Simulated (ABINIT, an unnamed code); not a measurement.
# KCdF3 (Pm-3m): G0W0 on several meshes in ABINIT, part 2 of 2

Wanted: mesh dependence of G0W0 for KCdF3 (Pm-3m).

ABINIT 10.8.3; LDA and many-body steps on it, plane waves. Known limits of the many-body steps: not at the basis limit; d shell near the gap, gap tends to lie low; no spin-orbit coupling; coarse k mesh.

So far. Step 4 (2×2×2): The gap on the mesh goes from 2.83 eV to 6.32 eV, a correction of +3.49 eV. Step 5 (Empty states on the mesh, 4×4×4 mesh, 88 bands): On this mesh the gap is 2.829 eV.

## Step 7: 4×4×4

This step: G0W0 on LDA, plane waves, norm-conserving pseudopotentials.

Input file run.abi:

```
acell 3*1.0 Angstrom
rprim 
  4.382089020000 0.000000000000 0.000000000000
  0.000000000000 4.382089020000 0.000000000000
  0.000000000000 0.000000000000 4.382089020000
ntypat 3
znucl 19 48 9
natom 5
typat 1 2 3 3 3
xred 
  0.000000000000 0.000000000000 0.000000000000
  0.500000000000 0.500000000000 0.500000000000
  0.000000000000 0.500000000000 0.500000000000
  0.500000000000 0.000000000000 0.500000000000
  0.500000000000 0.500000000000 0.000000000000
pp_dirpath "pseudos"
pseudos "K.upf, Cd.upf, F.upf"
ecut 47
ngkpt 4 4 4
nshiftk 1
shiftk 0 0 0
kptopt 1
chksymbreak 0
istwfk *1
occopt 1
irdwfk 1
optdriver 4
nband 80
gwcalctyp 0
ecutsigx 47
symsigma 1
nkptgw 2
kptgw 
  0.5000000000 0.5000000000 0.5000000000
  0.0000000000 0.0000000000 0.0000000000
bdgw 
  24 28
  23 28
ecuteps 4.2
irdscr 1
ppmodel 1
indata_prefix "in"
outdata_prefix "out"
tmpdata_prefix "tmp"
```

Launch:

```bash
$ OMP_NUM_THREADS=1 mpirun -n 4 abinit run.abi > log
```

Numbers of over 12 decimals in the logs are rounded to 6 here.

The program printed:

```text
.Version 10.8.3 of ABINIT. v10.8.2 released Aug 2026.

 Symmetries : space group Pm -3 m (#221); Bravais cP (primitive cubic)
[... echo of the input left out ...]
== DATASET  1 ==================================================================
-   mpi_nproc: 4, omp_nthreads: 1 (-1 if OMP is not activated)

--- !DatasetInfo
iteration_state: {dtset: 1, }
dimensions: {natom: 5, nkpt: 10, mband: 80, nsppol: 1, nspinor: 1, nspden: 1, mpw: 8778, }
cutoff_energies: {ecut:  47.0, pawecutdg:  -1.0, }
electrons: {nelect:   5.00000000E+01, charge:   0.00000000E+00, occopt:   1.00000000E+00, tsmear:   1.00000000E-02, }

 SIGMA: Calculation of the GW corrections

 Based on a program developped by R.W. Godby, V. Olevano, G. Onida, and L. Reining.
 Incorporated in ABINIT by V. Olevano, G.-M. Rignanese, and M. Torrent.
.Using double precision arithmetic ; gwpc =  8

[... cell and pseudopotentials left out ...]
--------------------------------------------------------------------------------

 ==== K-mesh for the wavefunctions ====
 Number of points in the irreducible wedge :    10
[... list of points left out ...]
 Together with 48 symmetry operations and time-reversal symmetry
 yields    64 points in the full Brillouin Zone.

 ==== Q-mesh for screening function ====
 Number of points in the irreducible wedge :    10
[... list of points left out ...]
 Together with 48 symmetry operations and time-reversal symmetry
 yields    64 points in the full Brillouin Zone.

 vcoul_init : cutoff-mode = AUXILIARY_FUNCTION
 q-points for optical limit:   1
     1)      0.000010    0.000020    0.000030
 setmesh: FFT mesh size selected  =    54x   54x   54
          total number of points  =       157464

 Number of electrons calculated from density =   50.0000; Expected =   50.0000
[...]
number of omega for Sigma on real axis              0
 max omega for Sigma on real axis  [eV]           0.00
 zcut for avoiding poles [eV]                     0.10

 EPSILON^-1 parameters (SCR file):
 dimension of the eps^-1 matrix on file            251
 dimension of the eps^-1 matrix used               251
 number of plane-waves for wavefunctions          8733
 number of bands                                    80
 number of q-points in IBZ                          10
 number of frequencies                               2
 number of real frequencies                          1
 number of imag frequencies                          1

 matrix elements of self-energy operator (all in [eV])

 Perturbative Calculation

--- !SelfEnergy_ee
iteration_state: {dtset: 1, }
kpoint     : [   0.500,    0.500,    0.500, ]
spin       : 1
KS_gap     :    7.513
QP_gap     :   11.424
Delta_QP_KS:    3.911
data: !SigmaeeData |
     Band     E0 <VxcDFT>   SigX SigC(E0)      Z dSigC/dE  Sig(E)    E-E0       E
       24   1.503 -25.697 -32.575   5.011   0.813  -0.229 -27.216  -1.519  -0.016
       25   1.503 -25.697 -32.575   5.011   0.813  -0.229 -27.216  -1.519  -0.016
       26   9.015 -10.696  -5.130  -2.853   0.882  -0.134  -8.304   2.392  11.408
[...]
--- !SelfEnergy_ee
iteration_state: {dtset: 1, }
kpoint     : [   0.000,    0.000,    0.000, ]
spin       : 1
KS_gap     :    4.618
QP_gap     :    8.361
Delta_QP_KS:    3.743
data: !SigmaeeData |
     Band     E0 <VxcDFT>   SigX SigC(E0)      Z dSigC/dE  Sig(E)    E-E0       E
[...]
27   9.542  -9.381  -3.908  -2.699   0.892  -0.121  -6.908   2.473  12.016
       28   9.542  -9.381  -3.908  -2.699   0.892  -0.121  -6.908   2.473  12.016

== END DATASET(S) ==============================================================
================================================================================

 -outvars: echo values of variables after computation  --------
           etotal      0.0000000000E+00
            nband          80
             nkpt          10
          spgroup         221
 [... the other variables as echoed above ...]

 Calculation completed.
```

Hardware: 4 MPI ranks of Arm Neoverse N1, shared host.

Numbers from this step:

```yaml
g0w0_gap_on_the_points_computed: 6.366 eV
starting_gap_on_the_mesh: 2.829 eV
k_of_the_valence_top: 0.5, 0.5, 0.5
k_of_the_conduction_bottom: 0, 0, 0
z_at_the_valence_top: 0.813
z_at_the_conduction_bottom: 0.876
least_direct_g0w0_gap_on_the_computed_points: 8.361 eV
```

Against G0W0 in ABINIT (2×2×2 mesh, 80 bands, screening to 114.3 eV, Godby-Needs plasmon pole), the gap moves by +0.050 eV.

## Step 8: Side by side

```csv
run,mesh,bands,screening cutoff (eV),DFT gap (eV),gap on the mesh (eV),direct (eV),ε∞ used
2×2×2,2×2×2,80,114.3,2.829,6.316,8.328,2.30
4×4×4,4×4×4,80,114.3,2.829,6.366,8.361,2.31
```

## Step 9: Summary of results

- 2×2×2: 6.316 eV
- 4×4×4: 6.366 eV
- known limits: not at the basis limit; d shell near the gap, gap tends to lie low; no spin-orbit coupling; coarse k mesh

In words: 4×4×4: +0.050 eV against 2×2×2. Bands and cutoff are finite, so the gap is not at the basis limit. The miss can reach some tenths of an eV and take either sign; the mesh is an error of its own. In the G0W0 runs levels were corrected at 2 k points alone, so a gap called «on the mesh» is the least over those, and an edge elsewhere would be missed. The 2×2×2 mesh is coarse for this cell, which bears on the long-range parts of exchange and screening. This is the ideal cubic cell; many perovskites, halides above all, are cubic only on average, and local tilts or off-centring can widen the gap. A d shell, filled or nearly so, lies near the gap. One-shot GW converges very slowly in bands there, not always from below, and on a semilocal start the gap tends to come out low; starts rich in exact exchange can overshoot instead. The many-body steps are scalar-relativistic: spin-orbit coupling is not in them.

[Paths, hosts, dates, memory and timing lines, banners, echoed tables and standing remarks are left out of the program output.]

[Logs are printed without paths, hosts, clocks, repeated set-up lines and the standing remarks that a program may print on its own settings, such as how far it seeks lower states.]

[Runs of the session that timed out or met a known fault of the program may be left out.]

[Hosts, paths, dates, database ids (printed as entryN), source tags and the programs' standing remarks are cut or masked in the printed files.]

[G0W0 gaps are taken among the corrected bands and points alone; a level outside them can change the order at an edge.]

[Where the unnamed code stands beside ABINIT at settings called matched, ABINIT's density can come from a denser mesh and the files from another edition; pairs whose starting gaps differed by over 0.03 eV were left out, so agreement reads better than it is.]
